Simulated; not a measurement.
## GdIn: parallel and opposed starts

Wanted: the moments of GdIn and the energy of each order that was tried.

Main program and level: unnamed code; PBEsol with U = 6 eV on Gd f; plane-wave spin-polarised DFT, collinear, default PAW files, self-consistent single point.

Report form: the programs' logs are mostly left out.

## (1) Set-up

Symmetry: P4/mmm, No. 123, tetragonal system. The conventional cell has a = 3.830 Å, b = 3.830 Å, c = 3.640 Å, α = 90.00°, β = 90.00°, γ = 90.00°. Nearest to Gd lie 8 In at 3.26 Å and 2 Gd at 3.64 Å. Nearest to In lie 8 Gd at 3.26 Å and 2 In at 3.64 Å. Farther neighbours are not listed.

## (2) Order 1, typed as ferro +

The density is converged from the given moments; the state reached depends on that start.

All moments start parallel, the simplest order.

Contents of input.yaml:

```yaml
crystal:
  lattice:
    - [3.83, 0.0, 0.0]
    - [0.0, 3.83, 0.0]
    - [0.0, 0.0, 3.64]
  atoms:
    - { symbol: Gd, position: [0.0, 0.0, 0.0], spin: 7.0 }
    - { symbol: In, position: [0.5, 0.5, 0.5] }
magnetization:
  spin_polarized: true
kpoints:
  mp_grid: { grid: [10, 10, 10] }
hamiltonian:
  xc: pbesol
  hubbard: { sites: [{ species: Gd, l: f, u_eff: 6.0 }] }
scf:
  occupations: { method: fermi_dirac, width: 0.1 }
  lower_state_search: "off"
checkpoint:
  write: ground.run
  compress: false
  write_wavefunctions: false
  write_every: 100000
```

On the command line:

```
$ dft run input.yaml --threads 4 --pin off --max-ram 8192MiB --backend cpu --events-out ev --progress --plain --runs-dir out
```

Elapsed: 11 s, on 4 threads of Arm Neoverse V1, shared host; peak memory 0.57 GiB; 39 s of CPU time.

Site moment by atom:

```
atom  site moment (μB)
 Gd1              7.22
 In2             -0.03
```

The run ends ferromagnetic, with moments up to 7.22 μB.

## (3) Start 2: antiferro q=(0,1/2,0) +−

Wavevectors q are in fractions of the reciprocal vectors of the first cell as typed.

Opposed moments come next; the k mesh has the same density, so that energies compare.

The cell is doubled to 4 atoms to hold this order.

input.yaml, the sections that differ from step 2:

```yaml
crystal:
  lattice:
    - [3.83, 0.0, 0.0]
    - [0.0, 7.66, 0.0]
    - [0.0, 0.0, 3.64]
  atoms:
    - { symbol: Gd, position: [0.0, 0.0, 0.0], spin: 7.0 }
    - { symbol: Gd, position: [0.0, 0.5, 0.0], spin: -7.0 }
    - { symbol: In, position: [0.5, 0.25, 0.5] }
    - { symbol: In, position: [0.5, 0.75, 0.5] }
kpoints:
  mp_grid: { grid: [10, 5, 10] }
# magnetization, hamiltonian, scf, checkpoint: as in step 2
```

It took 13 s on 4 threads; peak memory 1.1 GiB; 52 s of CPU time.

Site moment by atom:

| atom | site moment (μB) |
| --- | --- |
| Gd1 | 7.29 |
| Gd2 | -7.29 |
| In3 | 0.00 |
| In4 | 0.00 |

The run ends antiferromagnetic, with moments up to 7.29 μB, 13.5 meV an atom below the first run in free energy.

## (4) Order 3, typed as antiferro q=(1/2,1/2,1/2) +−

A self-consistent run from these starting moments shows which magnetic state they lead to.

The cell is doubled to 4 atoms to hold this order.

This run holds the same structure in another cell (a 3.830 → 7.660 Å, b 7.660 → 5.416 Å, c 3.640 → 5.284 Å, α 90.0 → 59.2°, β 90.0 → 43.5°, γ 90.0 → 45.0°).

input.yaml, the sections that differ from step 3:

```yaml
crystal:
  lattice:
    - [7.66, 0.0, 0.0]
    - [3.83, 3.83, 0.0]
    - [3.83, 0.0, 3.64]
  atoms:
    - { symbol: Gd, position: [0.0, 0.0, 0.0], spin: 7.0 }
    - { symbol: Gd, position: [0.5, 0.0, 0.0], spin: -7.0 }
    - { symbol: In, position: [0.75, 0.5, 0.5] }
    - { symbol: In, position: [0.25, 0.5, 0.5] }
kpoints:
  mp_grid: { grid: [5, 10, 10] }
# magnetization, hamiltonian, scf, checkpoint: as in step 3
```

Wall time 9.6 s (4 threads); peak memory 0.85 GiB.

Site moment by atom:

```
atom  site moment (μB)
 Gd1              7.16
 Gd2             -7.16
 In3              0.00
 In4              0.00
```

The run ends antiferromagnetic, with moments up to 7.16 μB, 5.36 meV an atom above the first run in free energy.

## (5) Order 4, typed as antiferro q=(1/2,1/2,0) +−

The cell is doubled to 4 atoms to hold this order.

This run holds the same structure in another cell (c 5.284 → 3.640 Å, α 59.2 → 90.0°, β 43.5 → 90.0°).

input.yaml, the sections that differ from step 4:

```yaml
crystal:
  lattice:
    - [7.66, 0.0, 0.0]
    - [3.83, 3.83, 0.0]
    - [0.0, 0.0, 3.64]
  atoms:
    - { symbol: Gd, position: [0.0, 0.0, 0.0], spin: 7.0 }
    - { symbol: Gd, position: [0.5, 0.0, 0.0], spin: -7.0 }
    - { symbol: In, position: [0.0, 0.5, 0.5] }
    - { symbol: In, position: [0.5, 0.5, 0.5] }
# magnetization, kpoints, hamiltonian, scf, checkpoint: as in step 4
```

Wall time 9.2 s (4 threads); peak memory 0.89 GiB.

The run ends antiferromagnetic, with moments up to 7.25 μB, 5.67 meV an atom below the first run in free energy.

## (6) Start 5: antiferro q=(0,1/2,1/2) +−

The cell is doubled to 4 atoms to hold this order.

This run holds the same structure in another cell (a 7.660 → 3.830 Å, b 5.416 → 7.660 Å, c 3.640 → 5.284 Å, α 90.0 → 43.5°, γ 45.0 → 90.0°).

input.yaml, the sections that differ from step 5:

```yaml
crystal:
  lattice:
    - [3.83, 0.0, 0.0]
    - [0.0, 7.66, 0.0]
    - [0.0, 3.83, 3.64]
  atoms:
    - { symbol: Gd, position: [0.0, 0.0, 0.0], spin: 7.0 }
    - { symbol: Gd, position: [0.0, 0.5, 0.0], spin: -7.0 }
    - { symbol: In, position: [0.5, 0.0, 0.5] }
    - { symbol: In, position: [0.5, 0.5, 0.5] }
kpoints:
  mp_grid: { grid: [10, 5, 10] }
# magnetization, hamiltonian, scf, checkpoint: as in step 5
```

Run time: 18 s. Hardware: 4 threads; peak memory 1.1 GiB; 70 s of CPU time.

The run ends antiferromagnetic, with moments up to 7.20 μB, 1.67 meV an atom above the first run in free energy.

## (7) Start 6: antiferro q=(0,0,1/2) +−

The cell is doubled to 4 atoms to hold this order.

This run holds the same structure in another cell (b 7.660 → 3.830 Å, c 5.284 → 7.280 Å, α 43.5 → 90.0°).

input.yaml, the sections that differ from step 6:

```yaml
crystal:
  lattice:
    - [3.83, 0.0, 0.0]
    - [0.0, 3.83, 0.0]
    - [0.0, 0.0, 7.28]
  atoms:
    - { symbol: Gd, position: [0.0, 0.0, 0.0], spin: 7.0 }
    - { symbol: Gd, position: [0.0, 0.0, 0.5], spin: -7.0 }
    - { symbol: In, position: [0.5, 0.5, 0.25] }
    - { symbol: In, position: [0.5, 0.5, 0.75] }
kpoints:
  mp_grid: { grid: [10, 10, 5] }
# magnetization, hamiltonian, scf, checkpoint: as in step 6
```

Elapsed: 7.5 s, on 4 threads; peak memory 0.82 GiB.

The run ends antiferromagnetic, with moments up to 7.26 μB, 8.84 meV an atom below the first run in free energy.

## (8) The states side by side

Lowest of the starts tried; no proof of the ground state. Ranking, by row:

```csv
typed order,final state,order kept,energy over the lowest (meV an atom),energy (meV a magnetic atom),largest moment (μB),net moment (μB a cell),atoms
"antiferro q=(0,1/2,0) +-",antiferromagnetic,yes,0,0,7.287,0,4
"antiferro q=(0,0,1/2) +-",antiferromagnetic,yes,4.671,9.342,7.26,0,4
"antiferro q=(1/2,1/2,0) +-",antiferromagnetic,yes,7.836,15.67,7.255,0,4
ferro +,ferromagnetic,yes,13.51,27.02,7.216,7.354,2
"antiferro q=(0,1/2,1/2) +-",antiferromagnetic,yes,15.18,30.35,7.204,0,4
"antiferro q=(1/2,1/2,1/2) +-",antiferromagnetic,yes,18.86,37.73,7.165,0,4
```

## (9) Check by the couplings

Couplings from a run on the lowest state (constrained moments), the nearest shells, then any above a tenth of the largest J:

```csv
pair,distance (Å),mean J (meV),range within the shell (meV)
Gd–Gd,3.64,3.86,0
Gd–Gd,3.83,1.58,0.20
Gd–Gd,5.28,-1.13,0.097
Gd–Gd,5.42,-0.872,0
Gd–Gd,6.53,-0.863,0
Gd–Gd,7.28,0.553,0
Gd–Gd,7.66,0.138,0.20
Gd–Gd,8.23,-0.182,0
```

With E = −Σ J e·e over ordered pairs, summed pair by pair out to 11.49 Å, the orders cost (meV a magnetic atom):

```csv
typed order,self-consistent,from the couplings
"antiferro q=(0,1/2,0) +-",0.0,0.0
"antiferro q=(0,0,1/2) +-",9.3,8.7
"antiferro q=(1/2,1/2,0) +-",15.7,16.3
ferro +,27.0,26.0
"antiferro q=(0,1/2,1/2) +-",30.4,28.9
"antiferro q=(1/2,1/2,1/2) +-",37.7,33.8
```

## (10) Summary of results

| Item | Value |
| --- | --- |
| lowest state found | antiferromagnetic (typed antiferro q=(0,1/2,0) +−) |
| largest site moment in that state | 7.29 μB |
| net moment a cell in that state | 0 μB |
| next state | antiferromagnetic, 9.34 meV a magnetic atom higher |

What this shows: Of the runs that finished, the antiferromagnetic state from the start «antiferro q=(0,1/2,0) +−» lies lowest, with moments up to 7.29 μB, 9.3 meV a magnetic atom below the next, another antiferromagnetic state. The moments on Gd change by no more than 2 % between the orders, so they keep their size. The couplings rank the orders as the self-consistent runs do; the largest miss is 3.94 meV, on an order at 37.7 meV.

To bear in mind: Only free energies at a smearing of 0.1 eV are compared; with states at the Fermi level the differences shift at zero width. Only 6 distinct collinear end states were compared; further patterns, canted and longer-period orders are not in the ranking. The cell is a database entry; whether it is the phase that this substance takes at low temperature was not checked, so the results belong to this structure alone. The program's own search for lower states was off in the run that this rests on. The 4f shell is half filled, so it carries no orbital moment to first order.

[Logs and program files are shortened in this print: banners, set-up blocks, solver, clock and traceback lines can be left out without a mark of their own.]

[Logs are printed without paths, hosts, clocks, repeated set-up lines and the standing remarks that a program may print on its own settings, such as how far it seeks lower states.]

[Hosts, paths, dates, database ids (printed as entryN), source tags and the programs' standing remarks are cut or masked in the printed files.]

[Where a cell is said to come from a database of computed structures, the database is the Materials Project.]
